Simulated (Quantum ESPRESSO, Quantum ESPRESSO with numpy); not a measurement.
# ZnSe (Stilleite) under uniaxial strain along [110], part 2 of 2

How do the gap, the valleys and the masses of ZnSe (Stilleite) change under stress along [110]? The cell was relaxed beforehand at this level; its volume lies 3.3 % over that of the starting entry.

Quantum ESPRESSO 7.5; DFT PBE, scalar-relativistic, plane waves, PseudoDojo norm-conserving pseudopotentials, table sr-pbe-0.4.1-standard.

So far, gap (eV): step 4 (band edges, strain +0 %) 1.16; step 8 (strain 0.005) 1.14; step 10 (strain -0.01) 1.13; step 12 (strain 0.01) 1.12; step 14 (strain -0.015) 1.12.

## (15) Cell, strain +1.5 %

The cell differs from the one that the last finished run ended in (c 3.991 → 4.112 Å, α 60.5 → 59.5°, β 60.5 → 59.5°; other edges change by under 0.2 %).

File relax.in:

```
&control
   calculation = 'relax'
   prefix = 'x'
   outdir = './tmp'
   pseudo_dir = './pseudo'
   tprnfor = .true.
   tstress = .true.
   forc_conv_thr = 1.5d-04
   etot_conv_thr = 1.0d-06
   nstep = 40
/
&system
   ibrav = 0
   nat = 2
   ntyp = 2
   ecutwfc = 86.0
   occupations = 'smearing'
   smearing = 'gaussian'
   degauss = 0.001
/
&electrons
   conv_thr = 1.0d-10
   mixing_beta = 0.7
   electron_maxstep = 100
/
&ions
/
ATOMIC_SPECIES
 Zn     65.3800  Zn.upf
 Se     78.9710  Se.upf
CELL_PARAMETERS angstrom
     0.021958246    2.885694489    2.841823765
     2.885694489    0.021958246    2.841823765
     2.907652734    2.907652734    0.000000000
ATOMIC_POSITIONS crystal
 Zn     0.000000000   0.000000000   0.000000000
 Se     0.750000000   0.750000000   0.750000000
K_POINTS automatic
 6 6 6 0 0 0
```

On the command line:

```
$ OMP_NUM_THREADS=1 mpirun -n 4 pw.x -nk 4 -in relax.in > relax.out
```

Elapsed: 60 s, on 4 MPI ranks of Arm Neoverse V2, shared host; peak memory 0.18 GiB; 4 min of CPU time.

With a free strain of -0.03 % and -0.80 %, built into this cell, the stress on the free axes is gone.

## (16) Band edges, strain +1.5 %

File bands.in:

```
&control
  verbosity = 'high'
   calculation = 'bands'
   prefix = 'x'
   outdir = './tmp'
   pseudo_dir = './pseudo'
/
&system
  nbnd = 26
   ibrav = 0
   nat = 2
   ntyp = 2
   ecutwfc = 86.0
   occupations = 'smearing'
   smearing = 'gaussian'
   degauss = 0.001
/
&electrons
  diago_full_acc = .true.
  diago_thr_init = 1.0d-9
   conv_thr = 1.0d-10
   mixing_beta = 0.7
   electron_maxstep = 100
/
ATOMIC_SPECIES
 Zn     65.3800  Zn.upf
 Se     78.9710  Se.upf
CELL_PARAMETERS angstrom
     0.021958246    2.885694489    2.841823765
     2.885694489    0.021958246    2.841823765
     2.907652734    2.907652734    0.000000000
ATOMIC_POSITIONS crystal
 Zn    -0.001206196  -0.001206196   0.001206196
 Se     0.751206196   0.751206196   0.748793804
K_POINTS crystal
 106
   0.000000000  0.000000000  0.000000000 1
   0.000027958  0.003674180  0.003702138 1
   0.003674180  0.000027958  0.003702138 1
   0.003618322  0.003618322  0.000000000 1
   0.002617807  0.002617807  0.005235614 1
  -0.002578268  0.002578268  0.000000000 1
   0.002578310  0.005156578  0.002617807 1
  -0.002538771  0.000039498  0.002617807 1
      [... 98 more points cut here ...]
```

On the command line:

```
$ OMP_NUM_THREADS=1 mpirun -n 4 pw.x -nk 4 -in bands.in > bands.out
```

Wall time 20 s (4 MPI ranks); peak memory 0.18 GiB.

Principal masses from central differences at 0.008 and 0.03 1/Å; none where several bands meet, where no mass tensor could be fitted or where the gap at the point is too small for a parabola; 0.04 and 0.08 1/Å away from Γ, extrapolated to zero step, since the plane-wave count jumps with k; none for the valence maximum, since another band lies close below it and the curvature changes within a few kT or between the two step lengths. Band extrema:

```csv
band,point,k1,k2,k3,valleys in the zone,degeneracy,E - E_VBM (eV),direct gap there (eV),m1 (m_e),m2 (m_e),m3 (m_e),DOS mass of one valley (m_e),conductivity mass (m_e),non-parabolicity (1/eV)
conduction,Γ,0,0,0,1,1,1.098,1.098,0.0874,0.0881,0.0896,0.0883,0.0883,0.9
valence,Γ,0,0,0,1,1,0,1.098,-,-,-,-,-,-
```

The gap is 1.098 eV, -61 meV against the first member of the series.

## (17) Cell, strain -2 %

The cell differs from the one that the last finished run ended in (c 4.112 → 3.970 Å, α 59.5 → 60.7°, β 59.5 → 60.7°; other edges change by under 0.2 %).

Edit relax.in of step 15 so:

```diff
@@ -31,5 +31,5 @@
 CELL_PARAMETERS angstrom
-     0.021958246    2.885694489    2.841823765
-     2.885694489    0.021958246    2.841823765
-     2.907652734    2.907652734    0.000000000
+    -0.029423345    2.836812192    2.895822674
+     2.836812192   -0.029423345    2.895822674
+     2.807388847    2.807388847    0.000000000
 ATOMIC_POSITIONS crystal
```

On the command line:

```
$ OMP_NUM_THREADS=1 mpirun -n 4 pw.x -nk 4 -in relax.in > relax.out
```

Run time: 64 s. Hardware: 4 MPI ranks; peak memory 0.18 GiB.

With a free strain of +0.05 % and +1.09 %, built into this cell, the stress on the free axes is gone.

## (18) Band edges, strain -2 %

File bands.in:

```
&control
  verbosity = 'high'
   calculation = 'bands'
   prefix = 'x'
   outdir = './tmp'
   pseudo_dir = './pseudo'
/
&system
  nbnd = 26
   ibrav = 0
   nat = 2
   ntyp = 2
   ecutwfc = 86.0
   occupations = 'smearing'
   smearing = 'gaussian'
   degauss = 0.001
/
&electrons
  diago_full_acc = .true.
  diago_thr_init = 1.0d-9
   conv_thr = 1.0d-10
   mixing_beta = 0.7
   electron_maxstep = 100
/
ATOMIC_SPECIES
 Zn     65.3800  Zn.upf
 Se     78.9710  Se.upf
CELL_PARAMETERS angstrom
    -0.029423345    2.836812192    2.895822674
     2.836812192   -0.029423345    2.895822674
     2.807388847    2.807388847    0.000000000
ATOMIC_POSITIONS crystal
 Zn     0.001711684   0.001711684  -0.001711684
 Se     0.748288316   0.748288316   0.751711684
K_POINTS crystal
 106
   0.000000000  0.000000000  0.000000000 1
  -0.000037463  0.003611941  0.003574478 1
   0.003611941 -0.000037463  0.003574478 1
   0.003687076  0.003687076  0.000000000 1
   0.002527538  0.002527538  0.005055076 1
  -0.002580519  0.002580519  0.000000000 1
   0.002580666  0.005161185  0.002527538 1
  -0.002633647 -0.000053128  0.002527538 1
      [... 98 more points cut here ...]
```

On the command line:

```
$ OMP_NUM_THREADS=1 mpirun -n 4 pw.x -nk 4 -in bands.in > bands.out
```

Elapsed: 20 s, on 4 MPI ranks; peak memory 0.18 GiB.

Principal masses from central differences at 0.008 and 0.03 1/Å; none where several bands meet, where no mass tensor could be fitted or where the gap at the point is too small for a parabola; 0.04 and 0.08 1/Å away from Γ, extrapolated to zero step, since the plane-wave count jumps with k. Band extrema:

```
      band  point  k1  k2  k3  valleys in the zone  degeneracy  E - E_VBM (eV)  direct gap there (eV)  m1 (m_e)  m2 (m_e)  m3 (m_e)  DOS mass of one valley (m_e)  conductivity mass (m_e)  non-parabolicity (1/eV)
conduction      Γ   0   0   0                    1           1           1.101                  1.101    0.0894    0.0915    0.0928                        0.0912                   0.0912                     0.86
   valence      Γ   0   0   0                    1           1               0                  1.101    0.0847     0.651      3.68                         0.588                     0.22                      8.2
```

The gap is 1.101 eV, -58 meV against the first member of the series.

## (19) Cell, strain +2 %

The cell differs from the one that the last finished run ended in (c 3.970 → 4.132 Å, α 60.7 → 59.3°, β 60.7 → 59.3°; other edges change by under 0.2 %).

Edit relax.in of step 17 so:

```diff
@@ -31,5 +31,5 @@
 CELL_PARAMETERS angstrom
-    -0.029423345    2.836812192    2.895822674
-     2.836812192   -0.029423345    2.895822674
-     2.807388847    2.807388847    0.000000000
+     0.029269755    2.892706392    2.834090656
+     2.892706392    0.029269755    2.834090656
+     2.921976147    2.921976147    0.000000000
 ATOMIC_POSITIONS crystal
```

On the command line:

```
$ OMP_NUM_THREADS=1 mpirun -n 4 pw.x -nk 4 -in relax.in > relax.out
```

The job ended after 63 s (4 MPI ranks; peak memory 0.18 GiB).

With a free strain of -0.04 % and -1.07 %, built into this cell, the stress on the free axes is gone.

## (20) Band edges, strain +2 %

File bands.in:

```
&control
  verbosity = 'high'
   calculation = 'bands'
   prefix = 'x'
   outdir = './tmp'
   pseudo_dir = './pseudo'
/
&system
  nbnd = 26
   ibrav = 0
   nat = 2
   ntyp = 2
   ecutwfc = 86.0
   occupations = 'smearing'
   smearing = 'gaussian'
   degauss = 0.001
/
&electrons
  diago_full_acc = .true.
  diago_thr_init = 1.0d-9
   conv_thr = 1.0d-10
   mixing_beta = 0.7
   electron_maxstep = 100
/
ATOMIC_SPECIES
 Zn     65.3800  Zn.upf
 Se     78.9710  Se.upf
CELL_PARAMETERS angstrom
     0.029269755    2.892706392    2.834090656
     2.892706392    0.029269755    2.834090656
     2.921976147    2.921976147    0.000000000
ATOMIC_POSITIONS crystal
 Zn    -0.001594058  -0.001594058   0.001594058
 Se     0.751594058   0.751594058   0.748405942
K_POINTS crystal
 106
   0.000000000  0.000000000  0.000000000 1
   0.000037267  0.003683108  0.003720376 1
   0.003683108  0.000037267  0.003720376 1
   0.003608476  0.003608476  0.000000000 1
   0.002630703  0.002630703  0.005261406 1
  -0.002577999  0.002577999  0.000000000 1
   0.002577930  0.005155929  0.002630703 1
  -0.002525226  0.000052773  0.002630703 1
      [... 98 more points cut here ...]
```

On the command line:

```
$ OMP_NUM_THREADS=1 mpirun -n 4 pw.x -nk 4 -in bands.in > bands.out
```

Elapsed: 20 s, on 4 MPI ranks; peak memory 0.18 GiB.

Principal masses from central differences at 0.008 and 0.03 1/Å; none where several bands meet, where no mass tensor could be fitted or where the gap at the point is too small for a parabola; 0.04 and 0.08 1/Å away from Γ, extrapolated to zero step, since the plane-wave count jumps with k; none for the valence maximum, since another band lies close below it and the curvature changes within a few kT or between the two step lengths. Band extrema:

| band | point | k1 | k2 | k3 | valleys in the zone | degeneracy | E - E_VBM (eV) | direct gap there (eV) | m1 (m_e) | m2 (m_e) | m3 (m_e) | DOS mass of one valley (m_e) | conductivity mass (m_e) | non-parabolicity (1/eV) |
| --- | --- | --- | --- | --- | --- | --- | --- | --- | --- | --- | --- | --- | --- | --- |
| conduction | Γ | 0 | 0 | 0 | 1 | 1 | 1.079 | 1.079 | 0.0866 | 0.0876 | 0.0895 | 0.0879 | 0.0879 | 0.91 |
| valence | Γ | 0 | 0 | 0 | 1 | 1 | 0 | 1.079 | - | - | - | - | - | - |

The gap is 1.079 eV, -81 meV against the first member of the series.

## (21) The series

This step: DFT PBE, scalar-relativistic, plane waves, PseudoDojo norm-conserving pseudopotentials, table sr-pbe-0.4.1-standard (Quantum ESPRESSO with numpy post-processing).

Strain along 110 imposed, the two axes across it free; first free axis [1-10], second 001. Series, by row:

```csv
imposed strain,strain of the first free axis,strain of the second free axis,pressure (GPa),volume (Å³/atom),gap (eV),VBM,CBM,electron conductivity mass (m_e),hole conductivity mass (m_e),next valence level below the top (eV)
-0.02,5.40e-4,0.01087,0.53,23.3,1.101,Γ,Γ,0.0912,0.22,-
-0.015,4.20e-4,0.00819,0.39,23.36,1.118,Γ,Γ,0.0909,-,0.0887
-0.01,3.20e-4,0.00547,0.26,23.41,1.133,Γ,Γ,0.0905,-,0.0582
-0.005,2.60e-4,0.00275,0.13,23.46,1.146,Γ,Γ,0.0901,-,0.0291
0,0,0,0.01,23.51,1.159,Γ,Γ,0.0897,0.741,-
0.005,-1.60e-4,-0.00257,-0.12,23.56,1.139,Γ,Γ,0.0893,-,0.0037
0.01,-2.40e-4,-0.00528,-0.24,23.61,1.118,Γ,Γ,0.0888,-,0.0077
0.015,-3.30e-4,-0.00798,-0.36,23.66,1.098,Γ,Γ,0.0883,-,0.0111
0.02,-4.30e-4,-0.01068,-0.48,23.71,1.079,Γ,Γ,0.0879,-,0.0139
```

## (22) Summary of results

| Quantity | Value |
| --- | --- |
| strain -2 % | gap 1.101 eV, electron conductivity mass 0.0912 mₑ |
| strain -1.5 % | gap 1.118 eV, electron conductivity mass 0.0909 mₑ |
| strain -1 % | gap 1.133 eV, electron conductivity mass 0.0905 mₑ |
| strain -0.5 % | gap 1.146 eV, electron conductivity mass 0.0901 mₑ |
| strain +0 % | gap 1.159 eV, electron conductivity mass 0.0897 mₑ |
| strain +0.5 % | gap 1.139 eV, electron conductivity mass 0.0893 mₑ |
| strain +1 % | gap 1.118 eV, electron conductivity mass 0.0888 mₑ |
| strain +1.5 % | gap 1.098 eV, electron conductivity mass 0.0883 mₑ |
| strain +2 % | gap 1.079 eV, electron conductivity mass 0.0879 mₑ |

Under compression the gap changes by -29 meV for each per cent of compression (line through 5 points, worst residual 1 meV). Under tension the gap changes by -40 meV for each per cent of tension (line through 5 points, worst residual 0 meV). At small strain [1-10] responds with -0.03 times the imposed strain, and [001] with -0.53 times. The strain splits the valence top: the next level lies 58 meV below it at -1 % and 8 meV below it at +1 %. Without spin–orbit coupling, spacings that are not well above its splitting, and the hole masses, are not those of the real crystal. The structure type is kept, and no dislocations or phase changes relieve the strain. Valleys keep the names that they have in the unstrained crystal. Masses in the series are curvatures where the edge is a single band and thermal averages where it is degenerate or crowded, so they are not all alike in kind. Semilocal functionals usually give gaps that are too small, and light masses that are too light along with them. Spin–orbit coupling is left out, which can shift and split bands of the heavier elements.

[Launcher and loader lines and one remark on files are left out of these logs.]

[Logs are printed without paths, hosts, clocks, repeated set-up lines and the standing remarks that a program may print on its own settings, such as how far it seeks lower states.]

[Hosts, paths, dates, database ids (printed as entryN), source tags and the programs' standing remarks are cut or masked in the printed files.]
